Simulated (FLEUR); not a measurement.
# Magnetic state of EuO from several starts, part 3 of 3

Aim: find out whether EuO carries moments, and which collinear order costs least.

FLEUR MaX-R8.1; PBE with U = 6 eV on Eu f; all-electron FLAPW, Dirac cores, scalar-relativistic bands.

So far, largest spin moment in the muffin-tin sphere (μB): step 2 (order 1, typed as ferro +) 6.95; step 3 (order 2, typed as antiferro q=(0,1/2,1/2) +-) 6.92; step 4 (order 3, typed as antiferro q=(0,0,1/2) +-) 6.93.

### 5. Order 4, typed as no spin polarisation

A spinless run shows what the cell costs with no moments; under a U that can hold a penalty on part-filled orbitals beside the lost exchange.

The k list default-1 (kpts.xml, not shown) is a Γ-centred 8×8×8 mesh.

inp.xml

```
<?xml version="1.0" encoding="UTF-8" standalone="no"?>
<fleurInput fleurInputVersion="0.39">
   <comment>
      EuO
   </comment>
   <calculationSetup>
      <cutoffs Kmax="3.6" Gmax="10.8" GmaxXC="10.8" numbands="0"/>
      <scfLoop itmax="120" minDistance="0.0001" maxIterBroyd="15" imix="Anderson" alpha="0.05" precondParam="0.0" spinf="2.0" sdNocoIR="T"/>
      <coreElectrons ctail="T" frcor="F" kcrel="0" coretail_lmax="0"/>
      <xcFunctional name="pbe" relativisticCorrections="F"/>
      <magnetism jspins="1"/>
      <soc l_soc="F" theta="0.0" phi="0.0" spav="F"/>
      <expertModes spex="0" secvar="F"/>
      <geometryOptimization l_f="F" forcealpha="1.0" forcemix="BFGS" epsdisp="0.00001" epsforce="0.00001"/>
      <ldaU l_linMix="F" mixParam="0.05" spinf="1.0"/>
   </calculationSetup>
   <cell>
      <bzIntegration valenceElectrons="23.0" mode="hist" fermiSmearingEnergy="0.00183747">
         <kPointListSelection listName="default-1"/>
         <xi:include xmlns:xi="http://www.w3.org/2001/XInclude" href="kpts.xml"> </xi:include>
      </bzIntegration>
      <xi:include xmlns:xi="http://www.w3.org/2001/XInclude" href="sym.xml"> </xi:include>
      <bulkLattice scale="1.0">
         <bravaisMatrix>
            <row-1>    0.0000000000000000     4.8602811061649698     4.8602811061649698</row-1>
            <row-2>    4.8602811061649698     0.0000000000000000     4.8602811061649698</row-2>
            <row-3>    4.8602811061649698     4.8602811061649698     0.0000000000000000</row-3>
         </bravaisMatrix>
      </bulkLattice>
   </cell>
   <atomSpecies>
      <species name="Europium (Eu)" element="Eu" atomicNumber="63">
         <mtSphere radius="2.8" gridPoints="925" logIncrement="0.014"/>
         <atomicCutoffs lmax="10" lnonsphr="8"/>
         <electronConfig flipSpins="F">
            <coreConfig>(1s1/2) (2s1/2) (2p1/2) (2p3/2) (3s1/2) (3p1/2) (3p3/2) (4s1/2) (3d3/2) (3d5/2) (4p1/2) (4p3/2) (4d3/2) (4d5/2)</coreConfig>
            <valenceConfig>(5s1/2) (5p1/2) (5p3/2) (6s1/2) (4f5/2) (4f7/2)</valenceConfig>
            <stateOccupation state="(4f5/2)" spinUp="1.500000" spinDown="1.500000"/>
            <stateOccupation state="(4f7/2)" spinUp="2.000000" spinDown="2.000000"/>
         </electronConfig>
         <energyParameters s="6" p="6" d="5" f="4"/>
         <ldaU l="3" U="6.0" J="0.0" l_amf="F"/>
         <lo type="SCLO" l="0" n="5" eDeriv="0"/>
         <lo type="SCLO" l="1" n="5" eDeriv="0"/>
      </species>
      <species name="Oxygen (O)" element="O" atomicNumber="8">
         <mtSphere radius="1.71" gridPoints="565" logIncrement="0.019"/>
         <atomicCutoffs lmax="6" lnonsphr="4"/>
         <electronConfig flipSpins="F">
            <coreConfig>(1s1/2)</coreConfig>
            <valenceConfig>(2s1/2) (2p1/2) (2p3/2)</valenceConfig>
            <stateOccupation state="(2p1/2)" spinUp="0.666667" spinDown="0.666667"/>
            <stateOccupation state="(2p3/2)" spinUp="1.333333" spinDown="1.333333"/>
         </electronConfig>
         <energyParameters s="2" p="2" d="3" f="4"/>
      </species>
   </atomSpecies>
   <atomGroups>
      <atomGroup species="Europium (Eu)">
         <relPos label="                   1">.0000000000 .0000000000 .0000000000</relPos>
         <force calculate="T" relaxXYZ="TTT"/>
      </atomGroup>
      <atomGroup species="Oxygen (O)">
         <relPos label="                   2">1.000/2.000 1.000/2.000 1.000/2.000</relPos>
         <force calculate="T" relaxXYZ="TTT"/>
      </atomGroup>
   </atomGroups>
   <output dos="F" band="F" slice="F">
      <bandDOS minEnergy="-.5*Htr" maxEnergy="0.5*Htr" sigma="0.015" storeEVData="T"/>
      <plotting iplot="0" polar="F">
         <plot TwoD="T" vec1="  1.0  0.0  0.0" vec2="  0.0  1.0  0.0" vec3="  0.0  0.0  1.0" zero="  0.0  0.0  0.0" file="plot"/>
      </plotting>
      <moessbauerParams electricFieldGradient="F" isomerShift="F" coreHyperfine="F" valenceHyperfine="F"/>
   </output>
</fleurInput>
```

crystal.txt

```
EuO
&input film=F cartesian=F /
0.00000000000  2.57195000000  2.57195000000
2.57195000000  0.00000000000  2.57195000000
2.57195000000  2.57195000000  0.00000000000
1.8897261246
1.0 1.0 1.0

2
63 0.00000000000  0.00000000000  0.00000000000
8 0.50000000000  0.50000000000  0.50000000000

&kpt div1=8 div2=8 div3=8 gamma=T /
```

The run is started by

```
> OMP_NUM_THREADS=1 inpgen -f crystal.txt > inpgen.log  # inp.xml is then edited as shown
> OMP_NUM_THREADS=1 mpirun -n 4 fleur_MPI > fleur.log
```

The program printed:

```text
[banner, memory and clock lines left out]
Welcome to FLEUR        (www.flapw.de)
      MaX-Release 8.1          (www.max-centre.eu)

 ========== k-point set info ==========
 Selected k-point list: default-1
 k-point list type: mesh
 0 x 0 x 0
 Number of k points: 32

 [... set-up left out ...]
 no density matrix found ... skipping LDA+U
 Reset of history
 Iteration:     1   Distance:      90.63017215 me/bohr^3
 Iteration:     2   Distance:      81.11660343 me/bohr^3
 Iteration:     3   Distance:      81.04002865 me/bohr^3
 Iteration:     4   Distance:      83.63899821 me/bohr^3
[...]
<sumOfEigenvalues value="    -6718.0314326502">
               <coreElectrons value="-6715.3215365317"/>
               <valenceElectrons value="-2.7098961185"/>
            </sumOfEigenvalues>
         [... left out ...]
            <freeEnergy value="-10927.5513434554"/>
            <extrapolationTo0K value="-10927.5510294019"/>
         </totalEnergy>
         [... left out ...]
         <ldaUDensityMatrixConvergence>
            <distance spin="1" distance="0.000001"/>
         </ldaUDensityMatrixConvergence>
         <densityConvergence units="me/bohr^3">
            <chargeDensity spin="1" distance="0.0000102918"/>
         </densityConvergence>
      </iteration>
```

It took 12 s on 4 MPI ranks of Arm Neoverse V1, shared host; peak memory 0.2 GiB; 49 s of CPU time.

Numbers from this step:

```
free energy                                                       : -297353.8203 eV
program's band gap on this mesh (in a metal only a level spacing) : 0 eV
final state                                                       : non-magnetic (no spin polarisation)
```

It lies 8001 meV a seeded atom over the first start.

### 6. Ranking

Free energies are divided by the number of seeded atoms, so that cells of unlike size compare. Wavevectors q in the names are fractions of the primitive cell's reciprocal vectors.

Orders:

```tsv
start	final state	typed order kept	energy over the lowest (meV a seeded atom)	largest sphere moment (μB)	net moment (μB a primitive cell)	mesh matched	CPU time (s)
ferro +	ferromagnetic, with opposed induced moments	yes	0	6.952	7	yes	50.53
antiferro q=(0,1/2,1/2) +-	antiferromagnetic	yes	21.87	6.923	0	yes	291.3
antiferro q=(0,0,1/2) +-	antiferromagnetic	yes	18.93	6.934	0	yes	246.9
no spin polarisation	non-magnetic	-	8001	0	0	yes	48.81
```

### 7. What came out

```
lowest state found                                                       : ferromagnetic (typed ferro +)
largest site spin moment                                                 : 6.95 μB
next finished state                                                      : antiferromagnetic, 18.9 meV a seeded atom higher
spinless run over the lowest (under a U no clean measure of the moments) : 8001 meV a seeded atom
```

The lowest state found is ferromagnetic, reached from the start ferro +, with moments up to 6.95 μB. The next finished state costs 19 meV a seeded atom. Under a U a spinless run can be left with part-filled orbitals, which the U penalises, or fall into a low-spin state, so its energy is no clean measure of what the moments gain. Only 4 starts were tried; other patterns of signs, canted and longer-period orders were not. The f shell is half filled, so the spin-only picture is fair.

[Logs and program files are shortened in this print: banners, set-up blocks, solver, clock and traceback lines can be left out without a mark of their own.]

[Logs are printed without paths, hosts, clocks, repeated set-up lines and the standing remarks that a program may print on its own settings, such as how far it seeks lower states.]

[Hosts, paths, dates, database ids (printed as entryN), source tags and the programs' standing remarks are cut or masked in the printed files.]

[Where a cell is said to come from a database of computed structures, the database is the Materials Project.]
